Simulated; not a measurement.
## Sensitivity of the G0W0 gap of GeSe (Pnma)

A base run on GeSe (Pnma), then changed inputs.

Method: G0W0 on PBE, plane waves, PAW.

The database entry behind the starting cell differs from later determinations by our own check (about 0.3 % short), so it need not match the best structure at ambient conditions.

**1. Starting point**

The structure is orthorhombic, space group Pnma (No. 62). Conventional cell: a = 10.790 Å, b = 3.820 Å, c = 4.380 Å, α = 90.00°, β = 90.00°, γ = 90.00°. Ge has 3 Se at 2.54 to 2.58 Å nearest. Se has 3 Ge at 2.54 to 2.58 Å nearest. Farther neighbours and most contacts between anions are not listed.

Structure file:

```cif
data_structure
_symmetry_space_group_name_H-M 'P 1'
_symmetry_Int_Tables_number 1
_cell_length_a 10.7900
_cell_length_b 3.8200
_cell_length_c 4.3800
_cell_angle_alpha 90.000
_cell_angle_beta 90.000
_cell_angle_gamma 90.000
_cell_volume 180.53
loop_
_atom_site_label
_atom_site_type_symbol
_atom_site_fract_x
_atom_site_fract_y
_atom_site_fract_z
_atom_site_occupancy
Ge1 Ge 0.12100 0.75000 0.89400 1
Ge2 Ge 0.62100 0.75000 0.60600 1
Ge3 Ge 0.37900 0.25000 0.39400 1
Ge4 Ge 0.87900 0.25000 0.10600 1
Se5 Se 0.85200 0.75000 0.49700 1
Se6 Se 0.35200 0.75000 0.00300 1
Se7 Se 0.64800 0.25000 0.99700 1
Se8 Se 0.14800 0.25000 0.50300 1
```

The cell and positions come from the Crystallography Open Database and are kept as given unless a step says otherwise. The default PAW set here is soft_2. Its files were made with PBE.

**2. The base run: 2×4×4 mesh, 538 empty bands, screening to 120 eV**

Now the one-shot GW correction: screening in the RPA, then the self-energy of the levels asked for.

Input file input.yaml:

```yaml
crystal:
  lattice:
    - [10.79, 0.0, 0.0]
    - [0.0, 3.82, 0.0]
    - [0.0, 0.0, 4.38]
  atoms:
    - { symbol: Ge, position: [0.121, 0.75, 0.894] }
    - { symbol: Ge, position: [0.621, 0.75, 0.606] }
    - { symbol: Ge, position: [0.379, 0.25, 0.394] }
    - { symbol: Ge, position: [0.879, 0.25, 0.106] }
    - { symbol: Se, position: [0.852, 0.75, 0.497] }
    - { symbol: Se, position: [0.352, 0.75, 0.003] }
    - { symbol: Se, position: [0.648, 0.25, 0.997] }
    - { symbol: Se, position: [0.148, 0.25, 0.503] }
kpoints:
  mp_grid: { grid: [2, 4, 4] }
hamiltonian:
  xc: pbe
scf:
  occupations: { method: fixed }
gw:
  n_empty_bands: 538
  ecut_chi: 120
  qp_bands: [v2, c2]
  qp_kpoints: band_edges
  screening: { model: contour_deformation }
```

Launch:

```sh
dft run input.yaml --threads 3 --pin off --max-ram 64512MiB --backend cuda --events-out ev --progress --plain --runs-dir out --devices 1 --max-vram 24GiB  # rebuilt from the run's record
```

Numbers of over 12 decimals in the logs are rounded to 6 here.

Log:

```text
GPUs: using 1 of 1 available (devices: 1).
Engine: dft, x86_64-unknown-linux-gnu
Pseudopotentials: kind: paw
Pseudopotential: Ge, paw, valence charge 14, recommended cutoff 420 eV (normal), Ge.paw
Pseudopotential: Se, paw, valence charge 16, recommended cutoff 420 eV (normal), Se.paw
Functional definition: PBE
  parameter kappa = 0.804
  parameter beta = 0.066725
  exchange = pbe_x(kappa = kappa, mu = beta*pi^2/3)
  correlation = pbe_c(beta = beta)
device memory: the entry about to start is reckoned to put 3.3 GiB on a device that reports 59.7 GiB free (of which the cap on the GPU budget leaves the run 24.0 GiB)
GPU FFT provider: cuFFT
GPU libraries: cuBLAS 13.8.1, cuFFT 12.4.0, cuSOLVER 12.3.2
Crystal: 8 atoms, lattice volume = 180.534 Å³
Basis set: ecut = 420 eV, 3547 PW (Γ)
Bands: 72, of which v1, the nominal top of the filled ones, is band 60 counted from 1 (59 counted from 0)
Symmetry: 8 space group operations
Space group: Pnma (ITA 62), of the structure as read, at distance tolerance 5.7e-5 Å
k-points: 18 of 32
Non-local potential: Ge, projectors of the file, l = 0: 2, l = 1: 2, l = 2: 3, l = 3: 1
Non-local potential: Se, projectors of the file, l = 0: 2, l = 1: 2, l = 2: 3, l = 3: 1
PAW form: soft (Blöchl's): semilocal exchange-correlation on the pseudo side does not see the compensation charge
PAW one-centre angular grid: Ge, 590 points (default); XC on 64 Gauss nodes
PAW one-centre angular grid: Se, 590 points (default); XC on 64 Gauss nodes
Initial density: superposition of atomic densities (neutral atoms: chi_scale 0, normalization atom), corrected by the library's trained network
Initial wavefunctions: pseudopotential atomic-orbital guess
GPU buffer pool allocated for 60750 grid points (all kernels)
GPU transforms: local potential and band sums: pruned to the plane-wave sphere, on 75×25×30
Functional: x = pbe(κ = 0.804, μ = 0.219515), c = pbe(β = 0.066725)
SCF iter   1: F=—  HF=-39057.960856 eV  |F-HF|=—  |Δ(HF+E_count)|=         —  Δρ=1.20e-3  dr2=2.92e-3  ethr=1.77e-3  ⟨swp⟩=4.7  Hψ=3907  notcnv=0  defer=169
preconditioner: auto → Resta (q_TF=auto, 2.549 Å⁻¹)  ε∞=2.7  [insulator: Δε(μ)=0.725 eV  Ē_g=18.729 eV  n_scr=56 (ndim 8)  ℏωp=24.7 eV  f_vac=0.000  ε∞_Penn≈2.7]
SCF iter   2: F=—  HF=-39057.959407 eV  |F-HF|=—  |Δ(HF+E_count)|=   1.45e-3  Δρ=6.62e-4  dr2=6.73e-4  ethr=2.43e-6  ⟨swp⟩=2.0  Hψ=2616  notcnv=0  defer=174
SCF iter   3: F=—  HF=-39057.959946 eV  |F-HF|=—  |Δ(HF+E_count)|=   5.40e-4  Δρ=1.82e-4  dr2=5.09e-5  ethr=5.60e-7  ⟨swp⟩=2.1  Hψ=2318  notcnv=0  defer=174
SCF iter   4: F=—  HF=-39057.959953 eV  |F-HF|=—  |Δ(HF+E_count)|=   7.09e-6  Δρ=7.34e-5  dr2=9.99e-6  ethr=4.24e-8  ⟨swp⟩=2.0  Hψ=2274  notcnv=0  defer=102
[...]
E_xc         = -719.331544
  E_vxc        = -650.568595  (∫ρ·V_xc dr)
  E_paw        = -15705.687457  (= ΣΔE_a)
  E_vpaw       = -340.895308  (= ΣTr[D̂ρ^β])
  E_aug_tail   = -0.001201  (compensation charges beyond the density's cutoff)
  E_ewald      = -12880.910302
  E_smearing   = -0.000000  (= −TS)
  E_closure    = 0.000000  (closes the sum)
  Σ components = -39057.959961   (vs F -39057.959961, Δ=0.00e0)
--- Band table (eV; the first three rows and the last of 18) ---
  k-point 0: bands = [... 56 lower, 7.5557, 7.7794, 8.0614, 8.7937, 9.5286, 11.5444, 11.6368, 11.6587, ... 8 higher]
  k-point 1: bands = [... 56 lower, 7.5078, 7.8733, 8.5459, 8.6624, 9.9320, 10.4118, 10.9888, 11.2972, ... 8 higher]
  k-point 2: bands = [... 56 lower, 7.8805, 7.8805, 8.4950, 8.4950, 10.2372, 10.2372, 10.9857, 10.9857, ... 8 higher]
  k-point 17: bands = [... 56 lower, 7.3853, 7.3853, 7.3853, 7.3853, 11.4481, 11.4481, 11.4481, 11.4481, ... 8 higher]
--- G₀W₀: contour deformation, 7 samples at zero and on the imaginary axis and 1 off it, 32 q-points, 538 empty bands' worth ---
  eigenvalues of the whole cell's RPA ε∞ on this k-mesh (on a slab, of 1 + 4πα/V) = 13.1550, 14.0940, 21.5923; static W/v taken at q = 0 is 0.064520
  bands read: the sum over 598 bands ends inside a degenerate multiplet in 3 slots, whose members it reads at an even weight; the widest, k=15: bands 597 to 600 (counted from 1) at 2/4 each
  gw.qp_kpoints: band_edges: 11 of 18 stored k-points solved, in 1 pass; an edge of the gap read off the rows below is read off those points alone
    valence top: of the k-points left out ik 10 came nearest to being solved in a further pass, in band 59 (counted from 1, as in the quasiparticle table): it holds the edge there only if its correction is more favourable than any solved in that band by at least 0.477 eV; those differ by 0.125 eV
    conduction bottom: of the k-points left out ik 5 came nearest to being solved in a further pass, in band 62 (counted from 1, as in the quasiparticle table): it holds the edge there only if its correction is more favourable than any solved in that band by at least 1.082 eV; those differ by 0.085 eV
    ik  band        ε_KS         Σx   Σc(E_QP)       V_xc       Z   E_QP_lin       E_QP  E_QP is
     0    59      8.0614   -16.3148     1.4826   -14.3697  0.7445     7.5942     7.5990  root
     0    60      8.7937   -16.4935     1.0066   -15.0888  0.7542     8.3932     8.3957  root
     0    61      9.5286    -8.6635    -3.4670   -12.1042  0.7721     9.5024     9.5023  root
     0    62     11.5444    -7.9055    -4.0483   -11.9070  0.7630    11.4976    11.4975  root
     1    59      8.5459   -16.6621     1.0797   -15.1857  0.7529     8.1465     8.1491  root
     1    60      8.6624   -16.4026     0.8918   -15.1380  0.7540     8.2874     8.2896  root
     1    61      9.9320    -8.7047    -3.6031   -12.3092  0.7703     9.9334     9.9334  root
     1    62     10.4118    -9.4416    -3.6711   -13.1510  0.7701    10.4501    10.4501  root
[...]
15    59      7.2763   -15.5597     1.3452   -13.7629  0.7418     6.8197     6.8247  root
    15    60      7.2763   -15.5597     1.3452   -13.7629  0.7418     6.8197     6.8247  root
    15    61     10.3731    -9.3487    -3.6385   -12.9991  0.7678    10.3850    10.3850  root
    15    62     10.3731    -9.3487    -3.6385   -12.9991  0.7678    10.3850    10.3850  root
[key lines of the parts left out:]
SCF converged after 6 iterations
Free energy (F): -39057.959961 eV
Fermi energy:    8.793721 eV
```

It took 24 s on 1 × NVIDIA H100 80GB HBM3 (shared by 3 runs) with 3 threads of AMD EPYC 7R13 (Zen 3), shared host; peak memory 2.8 GiB.

This step gave:

```yaml
bands_summed: 598
rpa_eps_infinity_on_this_mesh_eigenvalues: 13.15, 14.09, 21.59
plane_waves_in_the_screening_matrix: 535
q_points_in_the_mesh: 32
g0w0_gap_on_the_mesh: 1.107 eV
k_of_the_valence_top: 0, 0, 0
k_of_the_conduction_bottom: 0, 0, 0
starting_gap_on_the_mesh: 0.7349 eV
z_at_the_valence_top: 0.7542
z_at_the_conduction_bottom: 0.7721
least_direct_g0w0_gap_on_the_computed_points: 1.107 eV
```

The gap on the mesh goes from 0.73 eV to 1.11 eV, a correction of +0.37 eV. Between the two edge states, bare exchange in place of the xc potential would open the gap by 4.85 eV, and correlation takes back 4.47 eV.

**3. Variant: larger pair-density box**

Edit input.yaml of step 2 so:

```diff
@@ -21,4 +21,4 @@
 gw:
-  n_empty_bands: 538
-  ecut_chi: 120
+  n_empty_bands: 409
+  ecut_chi: 100
   qp_bands: [v2, c2]
@@ -26 +26,2 @@
   screening: { model: contour_deformation }
+  ecutfock_ratio: 2
```

Log:

```text
GPUs: using 1 of 1 available (devices: 1).
[...]
GPU FFT provider: cuFFT
GPU libraries: cuBLAS 13.8.1, cuFFT 12.4.0, cuSOLVER 12.3.2
Crystal: 8 atoms, lattice volume = 180.534 Å³
Basis set: ecut = 420 eV, 3547 PW (Γ)
Bands: 72, of which v1, the nominal top of the filled ones, is band 60 counted from 1 (59 counted from 0)
[... 1 set-up line as in the run before ...]
[...]
k-points: 18 of 32
[...]
GPU buffer pool allocated for 60750 grid points (all kernels)
[...]
SCF iter   1: F=—  HF=-39057.960856 eV  |F-HF|=—  |Δ(HF+E_count)|=         —  Δρ=1.20e-3  dr2=2.92e-3  ethr=1.77e-3  ⟨swp⟩=4.7  Hψ=3907  notcnv=0  defer=169
[...]
SCF iter   6: F=-39057.959961 eV  HF=-39057.959961 eV  |F-HF|=2.80e-8  |Δ(HF+E_count)|=   6.91e-7  Δρ=8.03e-6  dr2=8.71e-8  ethr=8.33e-11  ⟨swp⟩=8.4  Hψ=4827  notcnv=0
SCF 1 converged in 6 iterations: F = -39057.959961 eV  dr2 = 8.71e-8
[...]
NSCF: frozen V_eff on 18 k-points
[...]
G₀W₀ screening: q 1/18
[... further progress lines ...]
SCF converged after 6 iterations
Free energy (F): -39057.959961 eV
[...]
Internal energy: -39057.959961 eV  (E = F + TS)
E sigma→0 (E₀):  -39057.959961 eV
Fermi energy:    8.793721 eV
[...]
--- Band table (eV; the first three rows and the last of 18) ---
  k-point 0: bands = [... 56 lower, 7.5557, 7.7794, 8.0614, 8.7937, 9.5286, 11.5444, 11.6368, 11.6587, ... 8 higher]
  k-point 1: bands = [... 56 lower, 7.5078, 7.8733, 8.5459, 8.6624, 9.9320, 10.4118, 10.9888, 11.2972, ... 8 higher]
  k-point 2: bands = [... 56 lower, 7.8805, 7.8805, 8.4950, 8.4950, 10.2372, 10.2372, 10.9857, 10.9857, ... 8 higher]
  k-point 17: bands = [... 56 lower, 7.3853, 7.3853, 7.3853, 7.3853, 11.4481, 11.4481, 11.4481, 11.4481, ... 8 higher]
[...]
0    59      8.0614   -16.3148     1.5592   -14.3697  0.7447     7.6724     7.6756  root
     0    60      8.7937   -16.4935     1.0942   -15.0888  0.7544     8.4818     8.4833  root
     0    61      9.5286    -8.6635    -3.4108   -12.1042  0.7721     9.5586     9.5585  root
     0    62     11.5444    -7.9055    -3.9979   -11.9070  0.7630    11.5480    11.5480  root
     1    59      8.5459   -16.6621     1.1672   -15.1857  0.7531     8.2351     8.2367  root
     1    60      8.6624   -16.4026     0.9809   -15.1380  0.7542     8.3775     8.3786  root
     1    61      9.9320    -8.7047    -3.5442   -12.3092  0.7703     9.9922     9.9922  root
     1    62     10.4118    -9.4416    -3.6044   -13.1510  0.7701    10.5169    10.5167  root
[...]
15    59      7.2763   -15.5597     1.4165   -13.7629  0.7418     6.8925     6.8960  root
    15    60      7.2763   -15.5597     1.4165   -13.7629  0.7418     6.8925     6.8960  root
    15    61     10.3731    -9.3487    -3.5731   -12.9991  0.7679    10.4506    10.4504  root
    15    62     10.3731    -9.3487    -3.5731   -12.9991  0.7679    10.4506    10.4504  root
```

Elapsed: 35 s, on 1 × NVIDIA H100 80GB HBM3 (shared by 3 runs) with 3 threads; peak memory 2.2 GiB; 63 s of CPU time.

The G0W0 gap on the mesh is 1.075 eV.

Against the base:

```tsv
setting	base	variant
empty bands	538	409
screening cutoff (eV)	120	100
ecutfock ratio	-	2
```

```tsv
quantity	variant	base
starting gap on the mesh	0.735	0.735
G0W0 gap on the mesh	1.075	1.107
least direct G0W0 gap on the computed points	1.075	1.107
Z at the valence top	0.754	0.754
Z at the conduction bottom	0.772	0.772
```

**4. Variant: low screening cutoff**

Edit input.yaml of step 3 so:

```diff
@@ -21,4 +21,4 @@
 gw:
-  n_empty_bands: 409
-  ecut_chi: 100
+  n_empty_bands: 538
+  ecut_chi: 40
   qp_bands: [v2, c2]
@@ -26,2 +26 @@
   screening: { model: contour_deformation }
-  ecutfock_ratio: 2
```

Log:

```text
GPUs: using 1 of 1 available (devices: 1).
[...]
GPU FFT provider: cuFFT
GPU libraries: cuBLAS 13.8.1, cuFFT 12.4.0, cuSOLVER 12.3.2
Crystal: 8 atoms, lattice volume = 180.534 Å³
Basis set: ecut = 420 eV, 3547 PW (Γ)
Bands: 72, of which v1, the nominal top of the filled ones, is band 60 counted from 1 (59 counted from 0)
[... 1 set-up line as in the run before ...]
[...]
k-points: 18 of 32
[...]
GPU buffer pool allocated for 60750 grid points (all kernels)
[...]
SCF iter   1: F=—  HF=-39057.960856 eV  |F-HF|=—  |Δ(HF+E_count)|=         —  Δρ=1.20e-3  dr2=2.92e-3  ethr=1.77e-3  ⟨swp⟩=4.7  Hψ=3907  notcnv=0  defer=169
[...]
SCF iter   6: F=-39057.959961 eV  HF=-39057.959961 eV  |F-HF|=2.80e-8  |Δ(HF+E_count)|=   6.91e-7  Δρ=8.03e-6  dr2=8.71e-8  ethr=8.33e-11  ⟨swp⟩=8.4  Hψ=4827  notcnv=0
SCF 1 converged in 6 iterations: F = -39057.959961 eV  dr2 = 8.71e-8
[...]
G₀W₀ screening: q 1/18
[... further progress lines ...]
SCF converged after 6 iterations
Free energy (F): -39057.959961 eV
[...]
Internal energy: -39057.959961 eV  (E = F + TS)
E sigma→0 (E₀):  -39057.959961 eV
Fermi energy:    8.793721 eV
[...]
--- Band table (eV; the first three rows and the last of 18) ---
  k-point 0: bands = [... 56 lower, 7.5557, 7.7794, 8.0614, 8.7937, 9.5286, 11.5444, 11.6368, 11.6587, ... 8 higher]
  k-point 1: bands = [... 56 lower, 7.5078, 7.8733, 8.5459, 8.6624, 9.9320, 10.4118, 10.9888, 11.2972, ... 8 higher]
  k-point 2: bands = [... 56 lower, 7.8805, 7.8805, 8.4950, 8.4950, 10.2372, 10.2372, 10.9857, 10.9857, ... 8 higher]
  k-point 17: bands = [... 56 lower, 7.3853, 7.3853, 7.3853, 7.3853, 11.4481, 11.4481, 11.4481, 11.4481, ... 8 higher]
[...]
0    59      8.0614   -16.3148     1.8157   -14.3697  0.7521     7.9317     7.9320  root
     0    60      8.7937   -16.4935     1.3927   -15.0888  0.7624     8.7817     8.7817  root
     0    61      9.5286    -8.6635    -3.2644   -12.1042  0.7763     9.7053     9.7049  root
     0    62     11.5444    -7.9055    -3.8956   -11.9070  0.7671    11.6505    11.6502  root
     1    59      8.5459   -16.6621     1.4673   -15.1857  0.7612     8.5367     8.5367  root
     1    60      8.6624   -16.4026     1.2787   -15.1380  0.7625     8.6764     8.6764  root
     1    61      9.9320    -8.7047    -3.3997   -12.3092  0.7746    10.1374    10.1368  root
     1    62     10.4118    -9.4416    -3.4434   -13.1510  0.7751    10.6789    10.6778  root
[...]
15    59      7.2763   -15.5597     1.6605   -13.7629  0.7481     7.1396     7.1400  root
    15    60      7.2763   -15.5597     1.6605   -13.7629  0.7481     7.1396     7.1400  root
    15    61     10.3731    -9.3487    -3.4166   -12.9991  0.7725    10.6078    10.6070  root
    15    62     10.3731    -9.3487    -3.4166   -12.9991  0.7725    10.6078    10.6070  root
```

Run time: 28 s. Hardware: 1 × NVIDIA H100 80GB HBM3 (shared by 3 runs) with 3 threads; peak memory 2.2 GiB.

Against the base:

```tsv
setting	base	variant
screening cutoff (eV)	120	40
```

```tsv
quantity	variant	base
starting gap on the mesh	0.735	0.735
G0W0 gap on the mesh	0.923	1.107
least direct G0W0 gap on the computed points	0.923	1.107
Z at the valence top	0.762	0.754
Z at the conduction bottom	0.776	0.772
```

**5. What came out**

- base: 1.11 eV, 24 s
- larger pair-density box: 1.08 eV, 35 s
- low screening cutoff: 0.92 eV, 28 s

Larger pair-density box: the gap moves by −0.03 eV. The variant differs from the base in empty bands, screening cutoff and ecutfock ratio together, so the change can't be laid to one of them. Low screening cutoff: the gap moves by −0.18 eV; such settings are too crude to quote. All runs here use a coarse mesh and modest cutoffs; they test settings and are not final values. The 2×4×4 mesh is coarse for this cell (its supercell is 15 Å along the shortest edge). The RPA ε∞ on it, from the PBE start, is 13.15, 14.09 and 21.59; such meshes misread the long-range screening, most where the gap is narrow. The many-body steps are scalar-relativistic: spin-orbit coupling is not in them.

[Paths, hosts, dates, memory and timing lines, banners, echoed tables and standing remarks are left out of the program output.]

[Logs are printed without paths, hosts, clocks, repeated set-up lines and the standing remarks that a program may print on its own settings, such as how far it seeks lower states.]

[Runs of the session that timed out or met a known fault of the program may be left out.]

[Cells called generated may have been cut or substituted from an entry of the Crystallography Open Database or the Materials Project.]

[Hosts, paths, dates, database ids (printed as entryN), source tags and the programs' standing remarks are cut or masked in the printed files.]
